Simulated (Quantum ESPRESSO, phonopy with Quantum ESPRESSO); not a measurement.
# LiH (Fm-3m): a volume series of phonon spectra, part 7 of 8

Wanted: mode Grüneisen parameters of LiH and a free-energy fit over volumes.

Measurements to reproduce:
- heat capacity C_P per formula unit 28.1 J/mol/K and bulk modulus 33.7 GPa near room temperature (given in “High-Throughput Prediction of Finite-Temperature Properties using the Quasi-Harmonic Approximation”, 2016, arXiv:1603.06924)

Quantum ESPRESSO 7.5; DFT PBE, scalar-relativistic, plane waves, GBRV ultrasoft pseudopotentials.

So far. Step 13 (Self-consistent run, V/V0 0.98): The run ends at a pressure of 0.76 GPa. Step 14 (Zone-centre response): The Born charges sum to zero within 0.0043 e; the rest is removed before use. Acoustic frequencies in this log differ from zero by the error of the sum rule, which ph.x does not impose.

The database entry behind the starting cell differs from later determinations by our own check (the deuteride, about 0.2 % short), so it need not match the best structure at ambient conditions.

### 15. A displaced supercell

One atom (for the harmonic constants) or a pair of atoms (for the cubic ones) is moved by a few hundredths of an ångström; the forces on all atoms give a column of force constants. The threshold is tight because the forces are small.

System of this step: LiH. The cell holds 128 atoms: 64 Li and 64 H. Its edges and angles: a = 11.257 Å, b = 11.257 Å, c = 11.257 Å, α = 60.0°, β = 60.0°, γ = 60.0°. It derives from LiH, repeated 4×4×4.

disp-00001.in reads:

```
 &control
    calculation='scf',
    prefix='x',
    outdir='./tmp',
    pseudo_dir='./pseudo',
    tprnfor=.true.,
    disk_io='none',
 /
 &system
    ibrav=0,
    nat=128,
    ntyp=2,
    ecutwfc=45.0,
    ecutrho=270.0,
    occupations='fixed',
    nbnd=130,
 /
 &electrons
    conv_thr=1.0d-11,
    mixing_beta=0.7,
    electron_maxstep=100,
 /
ATOMIC_SPECIES
 Li      6.9400  Li.upf
 H       1.0080  H.upf
CELL_PARAMETERS angstrom
     0.000000000    7.959980858    7.959980858
     7.959980858    0.000000000    7.959980858
     7.959980858    7.959980858    0.000000000
ATOMIC_POSITIONS crystal
 Li     0.001776654   0.000000000   0.000000000
 Li     0.250000000   0.000000000   0.000000000
 Li     0.500000000   0.000000000   0.000000000
 Li     0.750000000   0.000000000   0.000000000
 Li     0.000000000   0.250000000   0.000000000
 Li     0.250000000   0.250000000   0.000000000
 Li     0.500000000   0.250000000   0.000000000
 Li     0.750000000   0.250000000   0.000000000
 Li     0.000000000   0.500000000   0.000000000
 Li     0.250000000   0.500000000   0.000000000
 Li     0.500000000   0.500000000   0.000000000
 Li     0.750000000   0.500000000   0.000000000
 Li     0.000000000   0.750000000   0.000000000
 Li     0.250000000   0.750000000   0.000000000
 Li     0.500000000   0.750000000   0.000000000
 Li     0.750000000   0.750000000   0.000000000
 Li     0.000000000   0.000000000   0.250000000
 Li     0.250000000   0.000000000   0.250000000
 Li     0.500000000   0.000000000   0.250000000
 Li     0.750000000   0.000000000   0.250000000
 Li     0.000000000   0.250000000   0.250000000
 Li     0.250000000   0.250000000   0.250000000
 Li     0.500000000   0.250000000   0.250000000
 Li     0.750000000   0.250000000   0.250000000
 Li     0.000000000   0.500000000   0.250000000
 Li     0.250000000   0.500000000   0.250000000
 Li     0.500000000   0.500000000   0.250000000
 Li     0.750000000   0.500000000   0.250000000
 Li     0.000000000   0.750000000   0.250000000
 Li     0.250000000   0.750000000   0.250000000
[... 92 atom lines left out ...]
 H      0.625000000   0.625000000   0.875000000
 H      0.875000000   0.625000000   0.875000000
 H      0.125000000   0.875000000   0.875000000
 H      0.375000000   0.875000000   0.875000000
 H      0.625000000   0.875000000   0.875000000
 H      0.875000000   0.875000000   0.875000000
K_POINTS automatic
 2 2 2 0 0 0
```

Started as:

```bash
$ OMP_NUM_THREADS=1 mpirun -n 2 pw.x -nk 2 -in disp-00001.in > disp-00001.out
```

What it wrote:

```text
[banner, memory and clock lines left out]
Program PWSCF v.7.5

     Message from routine setup:
     using ibrav=0 with symmetry is DISCOURAGED, use correct ibrav instead

     G-vector sticks info

     bravais-lattice index     =            0
     lattice parameter (alat)  =      21.2729  a.u.
     unit-cell volume          =    6807.1084 (a.u.)^3
     number of atoms/cell      =          128
     number of atomic types    =            2
     number of electrons       =       256.00
[...]
atom    1 type  1   force =     0.00000000   -0.00182311   -0.00182311
     atom    2 type  1   force =    -0.00000000    0.00035564    0.00035564
     atom    3 type  1   force =    -0.00000000    0.00003600    0.00003600
[...]
atom  127 type  2   force =    -0.00000004   -0.00002155   -0.00002155
     atom  128 type  2   force =    -0.00006371   -0.00002648   -0.00002648

     Total force =     0.002900     Total SCF correction =     0.000003
     Message from routine punch:
     Nothing written, as per user request (disk_io='none')
[key lines of the parts left out:]
!    total energy              =   -1004.78130970 Ry
convergence has been achieved in  13 iterations
```

The job ended after 16 min (2 MPI ranks of Arm Neoverse V2, shared host; 31 min of CPU time).

### 16. Phonons, V/V0 0.98

This step: DFT PBE, scalar-relativistic, plane waves, GBRV ultrasoft pseudopotentials (phonopy with Quantum ESPRESSO 4.10.0 / 7.5).

The job ended after 17 min (4 threads).

Phonopy, LO-TO term from ph.x's tensors. The phonon branches at the labelled points (cm⁻¹):

```csv
point,branch 1,branch 2,branch 3,branch 4,branch 5,branch 6
Γ,0,0,0,605,605,1092
halfway,251,251,345,734,734,1075
X,321,321,426,836,836,1047
halfway,319,344,420,835,872,1033
U,314,395,401,828,946,990
jump to K,314,395,401,828,946,990
halfway,223,279,391,757,770,1078
Γ,0,0,0,605,605,1092
halfway,207,207,366,729,729,1095
L,280,280,529,789,789,1080
halfway,301,333,469,815,876,1037
W,356,382,382,887,949,949
halfway,338,343,414,864,873,1019
X,321,321,426,836,836,1047
```

The phonon branches as a text plot (rows in cm⁻¹):

```
   1073 |**********           ************************
   1027 |          ******   **                        **     ****
    981 |                ***                            ** **
    936 |                ***                            ****
    890 |              **   **                        ** *****
    844 |          ********   **                     * **    ****
    799 |         *        *****               ********
    753 |     ****              *            **
    708 |    *                   **        **
    662 |  **                      **    **
    616 |**                          ****
    571 |
    525 |                                       *****
    479 |                                      *     **
    434 |          ******  *****             **        **    ****
    388 |       ***      ***    *           *           *****
    342 |     **     ****   **   **                   ***********
    297 |    *  *****  **********          *    ********
    251 |     **              ** ****        ***
    205 |  ***                  *        ** *
    160 |  **                    ****      *
    114 | *                        ***  ***
     69 | *                          *  *
     23 |*                            **
         Γ           X  U|K            Γ         L        W     X
```

No mode is imaginary beyond numerical noise along the path. The highest zone-centre mode (no LO–TO term) moved by +3.5 % for a volume change of -2.0 %.

The time given is that of the 2 pw.x runs on displaced cells behind this step, not all of which are shown.

### 17. Self-consistent run, V/V0 1.04

A tight ground state at this cell gives the energy and pressure of this member.

This step: DFT PBE, scalar-relativistic, plane waves, GBRV ultrasoft pseudopotentials (Quantum ESPRESSO 7.5).

System of this step: LiH. It takes space group Fm-3m (No. 225, cubic). Conventional cell: a = 4.060 Å, b = 4.060 Å, c = 4.060 Å, α = 90.00°, β = 90.00°, γ = 90.00°. Li has 6 H at 2.03 Å nearest. H has 6 Li at 2.03 Å nearest. Farther neighbours are not listed.

scf.in reads:

```
 &control
    calculation='scf',
    prefix='x',
    outdir='./tmp',
    pseudo_dir='./pseudo',
    tprnfor=.true.,
    tstress=.true.,
 /
 &system
    ibrav=0,
    nat=2,
    ntyp=2,
    ecutwfc=45.0,
    ecutrho=270.0,
    occupations='fixed',
    nbnd=4,
 /
 &electrons
    conv_thr=1.0d-12,
    mixing_beta=0.7,
    electron_maxstep=100,
 /
ATOMIC_SPECIES
 Li      6.9400  Li.upf
 H       1.0080  H.upf
CELL_PARAMETERS angstrom
     0.000000000    2.029805632    2.029805632
     2.029805632    0.000000000    2.029805632
     2.029805632    2.029805632    0.000000000
ATOMIC_POSITIONS crystal
 Li     0.000000000   0.000000000   0.000000000
 H      0.500000000   0.500000000   0.500000000
K_POINTS automatic
 12 12 12 0 0 0
```

Started as:

```bash
$ OMP_NUM_THREADS=1 mpirun -n 4 pw.x -nk 4 -in scf.in > scf.out
```

What it wrote:

```text
[banner, memory and clock lines left out]
Program PWSCF v.7.5

     Message from routine setup:
     using ibrav=0 with symmetry is DISCOURAGED, use correct ibrav instead

     G-vector sticks info

     bravais-lattice index     =            0
     lattice parameter (alat)  =       5.4246  a.u.
     unit-cell volume          =     112.8730 (a.u.)^3
     number of atoms/cell      =            2
     number of atomic types    =            2
     number of electrons       =         4.00
[...]
atom    2 type  2   force =     0.00000000    0.00000000    0.00000000

     Total force =     0.000000     Total SCF correction =     0.000000

     Computing stress (Cartesian axis) and pressure

          total   stress  (Ry/bohr**3)                   (kbar)     P=      -13.32
  -0.00009055  -0.00000000  -0.00000000          -13.32       -0.00       -0.00
  -0.00000000  -0.00009055   0.00000000           -0.00      -13.32        0.00
  -0.00000000   0.00000000  -0.00009055           -0.00        0.00      -13.32

     XML data file, charge density, pseudopotentials, collected wavefunctions
[key lines of the parts left out:]
!    total energy              =     -15.69957211 Ry
convergence has been achieved in  10 iterations
```

Run time: 1.4 s. Hardware: 4 MPI ranks.

The run ends at a pressure of -1.33 GPa.

### 18. Born charges and dielectric tensor

In a polar crystal the Born charges and ε∞ give the long-range dipole term that a finite supercell misses.

ph.in reads:

```
phonons
 &inputph
    prefix='x',
    outdir='./tmp',
    fildyn='x.dyn',
    tr2_ph=1.0d-18,
    epsil=.true.,
 /
0.000000000 0.000000000 0.000000000
```

scf.in is that of step 17.

Started as:

```bash
$ OMP_NUM_THREADS=1 mpirun -n 4 ph.x -nk 4 -in ph.in > ph.out
```

What it wrote:

```text
[banner, memory and clock lines left out]
Program PHONON v.7.5

     ./tmp/x.save/

     IMPORTANT: XC functional enforced from input :
     Exchange-correlation= PBE
                           (   1   4   3   4   0   0   0)
     Any further DFT definition will be discarded
     Please, verify this is what you really want

     G-vector sticks info

     Reading collected, re-writing distributed wavefunctions in ./tmp/

     Number and degeneracy of irreps per q-point
       N         xq(1)         xq(2)         xq(3)   N irreps
[...]
freq (    1) =      -0.078732 [THz] =      -2.626226 [cm-1]
     freq (    2) =      -0.078732 [THz] =      -2.626226 [cm-1]
     freq (    3) =      -0.078732 [THz] =      -2.626226 [cm-1]
     freq (    4) =      16.347775 [THz] =     545.303066 [cm-1]
     freq (    5) =      16.347775 [THz] =     545.303066 [cm-1]
     freq (    6) =      16.347775 [THz] =     545.303066 [cm-1]
 **************************************************************************

     Mode symmetry, O_h (m-3m)  point group:

     freq (   1-   3) =         -2.6  [cm-1]   --> T_1u G_15  G_4- I
     freq (   4-   6) =        545.3  [cm-1]   --> T_1u G_15  G_4- I
```

It took 8.3 s on 4 MPI ranks.

ε∞:

```
4.32 0.00 0.00
0.00 4.32 0.00
0.00 0.00 4.32
```

The Born charges sum to zero within 0.0040 e; the rest is removed before use. Acoustic frequencies in this log differ from zero by the error of the sum rule, which ph.x does not impose.

### 19. A displaced supercell

One atom (for the harmonic constants) or a pair of atoms (for the cubic ones) is moved by a few hundredths of an ångström; the forces on all atoms give a column of force constants. The threshold is tight because the forces are small.

System of this step: LiH. The cell holds 128 atoms: 64 Li and 64 H. Its edges and angles: a = 11.482 Å, b = 11.482 Å, c = 11.482 Å, α = 60.0°, β = 60.0°, γ = 60.0°. It derives from LiH, repeated 4×4×4.

disp-00001.in: that of step 15 with these lines changed.

```diff
@@ -26,7 +26,7 @@
 CELL_PARAMETERS angstrom
-     0.000000000    7.959980858    7.959980858
-     7.959980858    0.000000000    7.959980858
-     7.959980858    7.959980858    0.000000000
+     0.000000000    8.119222529    8.119222529
+     8.119222529    0.000000000    8.119222529
+     8.119222529    8.119222529    0.000000000
 ATOMIC_POSITIONS crystal
- Li     0.001776654   0.000000000   0.000000000
+ Li     0.001741809   0.000000000   0.000000000
  Li     0.250000000   0.000000000   0.000000000
```

Started as:

```bash
$ OMP_NUM_THREADS=1 mpirun -n 2 pw.x -nk 2 -in disp-00001.in > disp-00001.out
```

What it wrote:

```text
[banner, memory and clock lines left out]
Program PWSCF v.7.5

     Message from routine setup:
     using ibrav=0 with symmetry is DISCOURAGED, use correct ibrav instead

     G-vector sticks info

     bravais-lattice index     =            0
     lattice parameter (alat)  =      21.6984  a.u.
     unit-cell volume          =    7223.8701 (a.u.)^3
     number of atoms/cell      =          128
     number of atomic types    =            2
     number of electrons       =       256.00
[...]
atom    1 type  1   force =    -0.00000000   -0.00159173   -0.00159173
     atom    2 type  1   force =     0.00000000    0.00032531    0.00032531
     atom    3 type  1   force =    -0.00000000    0.00003517    0.00003517
[...]
atom  127 type  2   force =    -0.00000001   -0.00002138   -0.00002138
     atom  128 type  2   force =    -0.00006308   -0.00002609   -0.00002609

     Total force =     0.002570     Total SCF correction =     0.000001
     Message from routine punch:
     Nothing written, as per user request (disk_io='none')
[key lines of the parts left out:]
!    total energy              =   -1004.77215659 Ry
convergence has been achieved in  12 iterations
```

The job ended after 16 min (2 MPI ranks; 32 min of CPU time).

### 20. Phonons, V/V0 1.04

This step: DFT PBE, scalar-relativistic, plane waves, GBRV ultrasoft pseudopotentials (phonopy with Quantum ESPRESSO 4.10.0 / 7.5).

Wall time 16 min (4 threads).

Phonopy, LO-TO term from ph.x's tensors. Phonon branches along the path, in cm⁻¹:

```csv
point,branch 1,branch 2,branch 3,branch 4,branch 5,branch 6
Γ,0,0,0,545,545,1052
halfway,238,238,314,680,680,1035
X,300,300,390,787,787,1004
halfway,298,322,384,785,824,990
U,290,368,371,777,899,947
jump to K,290,368,371,777,899,947
halfway,201,264,368,700,716,1036
Γ,0,0,0,545,545,1052
halfway,191,191,348,670,670,1054
L,258,258,505,733,733,1037
halfway,278,307,441,762,829,993
W,334,352,352,838,904,904
halfway,317,319,380,814,825,976
X,300,300,390,787,787,1004
```

The phonon branches as a text plot (rows in cm⁻¹):

```
   1032 |**********           ************************
    988 |          ******   **                        **     ****
    944 |                ***                            *  **
    901 |                ***                            ****
    857 |               *   **                         *  ***
    813 |             **                             ** **  ****
    769 |         **************                    ****        *
    725 |       **            ***              ******
    681 |     **                *           ***
    637 |    *                   **        *
    593 |  **                      **    **
    549 |**                          ****
    505 |                                       *****
    461 |                                      *     **
    417 |                  *****             **        *
    373 |       ***********     *                       *********
    330 |     **       **  ***              *          ********
    286 |       ************  *****        *        *****      **
    242 |    ***            ****               ******
    198 |  ***                  *****    ** ***
    154 |  **                    ****      *
    110 | *                        ***  ***
     66 | *                          *  *
     22 |*                            **
         Γ           X  U|K            Γ         L        W     X
```

No mode is imaginary beyond numerical noise along the path. The highest zone-centre mode (no LO–TO term) moved by -6.7 % for a volume change of +4.0 %.

The time given is that of the 2 pw.x runs on displaced cells behind this step, not all of which are shown.

### 21. Self-consistent run, V/V0 1.06

A tight ground state at this cell gives the energy and pressure of this member.

This step: DFT PBE, scalar-relativistic, plane waves, GBRV ultrasoft pseudopotentials (Quantum ESPRESSO 7.5).

System of this step: LiH. Symmetry: Fm-3m, No. 225, cubic system. Conventional cell: a = 4.085 Å, b = 4.085 Å, c = 4.085 Å, α = 90.00°, β = 90.00°, γ = 90.00°. Nearest to Li lie 6 H at 2.04 Å. H has 6 Li at 2.04 Å nearest. Farther neighbours are not listed.

scf.in: that of step 18 with these lines changed.

```diff
@@ -26,5 +26,5 @@
 CELL_PARAMETERS angstrom
-     0.000000000    2.029805632    2.029805632
-     2.029805632    0.000000000    2.029805632
-     2.029805632    2.029805632    0.000000000
+     0.000000000    2.042734679    2.042734679
+     2.042734679    0.000000000    2.042734679
+     2.042734679    2.042734679    0.000000000
 ATOMIC_POSITIONS crystal
```

Started as:

```bash
$ OMP_NUM_THREADS=1 mpirun -n 4 pw.x -nk 4 -in scf.in > scf.out
```

What it wrote:

```text
[banner, memory and clock lines left out]
Program PWSCF v.7.5

     Message from routine setup:
     using ibrav=0 with symmetry is DISCOURAGED, use correct ibrav instead

     G-vector sticks info

     bravais-lattice index     =            0
     lattice parameter (alat)  =       5.4592  a.u.
     unit-cell volume          =     115.0436 (a.u.)^3
     number of atoms/cell      =            2
     number of atomic types    =            2
     number of electrons       =         4.00
[...]
atom    2 type  2   force =     0.00000000    0.00000000   -0.00000000

     Total force =     0.000000     Total SCF correction =     0.000000

     Computing stress (Cartesian axis) and pressure

          total   stress  (Ry/bohr**3)                   (kbar)     P=      -19.17
  -0.00013030   0.00000000   0.00000000          -19.17        0.00        0.00
   0.00000000  -0.00013030   0.00000000            0.00      -19.17        0.00
   0.00000000   0.00000000  -0.00013030            0.00        0.00      -19.17

     XML data file, charge density, pseudopotentials, collected wavefunctions
[key lines of the parts left out:]
!    total energy              =     -15.69933251 Ry
convergence has been achieved in   9 iterations
```

The job ended after 1.3 s (4 MPI ranks).

The run ends at a pressure of -1.92 GPa.

### 22. Zone-centre response

In a polar crystal the Born charges and ε∞ give the long-range dipole term that a finite supercell misses.

ph.in is that of step 18.

scf.in is that of step 21.

Started as:

```bash
$ OMP_NUM_THREADS=1 mpirun -n 4 ph.x -nk 4 -in ph.in > ph.out
```

What it wrote:

```text
[banner, memory and clock lines left out]
Program PHONON v.7.5

     ./tmp/x.save/

     IMPORTANT: XC functional enforced from input :
     Exchange-correlation= PBE
                           (   1   4   3   4   0   0   0)
     Any further DFT definition will be discarded
     Please, verify this is what you really want

     G-vector sticks info

     Reading collected, re-writing distributed wavefunctions in ./tmp/

     Number and degeneracy of irreps per q-point
       N         xq(1)         xq(2)         xq(3)   N irreps
[...]
freq (    1) =      -0.176100 [THz] =      -5.874060 [cm-1]
     freq (    2) =      -0.176100 [THz] =      -5.874060 [cm-1]
     freq (    3) =      -0.176100 [THz] =      -5.874060 [cm-1]
     freq (    4) =      15.771766 [THz] =     526.089489 [cm-1]
     freq (    5) =      15.771766 [THz] =     526.089489 [cm-1]
     freq (    6) =      15.771766 [THz] =     526.089489 [cm-1]
 **************************************************************************

     Mode symmetry, O_h (m-3m)  point group:

     freq (   1-   3) =         -5.9  [cm-1]   --> T_1u G_15  G_4- I
     freq (   4-   6) =        526.1  [cm-1]   --> T_1u G_15  G_4- I
```

The job ended after 8.4 s (4 MPI ranks; 33 s of CPU time).

The Born charges sum to zero within 0.0040 e; the rest is removed before use. Acoustic frequencies in this log differ from zero by the error of the sum rule, which ph.x does not impose.

[end of part 7 of 8]

[Logs are printed without paths, hosts, clocks, repeated set-up lines and the standing remarks that a program may print on its own settings, such as how far it seeks lower states.]

[Hosts, paths, dates, database ids (printed as entryN), source tags and the programs' standing remarks are cut or masked in the printed files.]

[A step with changed settings may run another functional than the one named; its input shows which.]

[Pressures of single members of a volume series are the stress at the run's cutoff; with an incomplete basis they can lie off −dE/dV of the same runs, and they are not shown converged.]
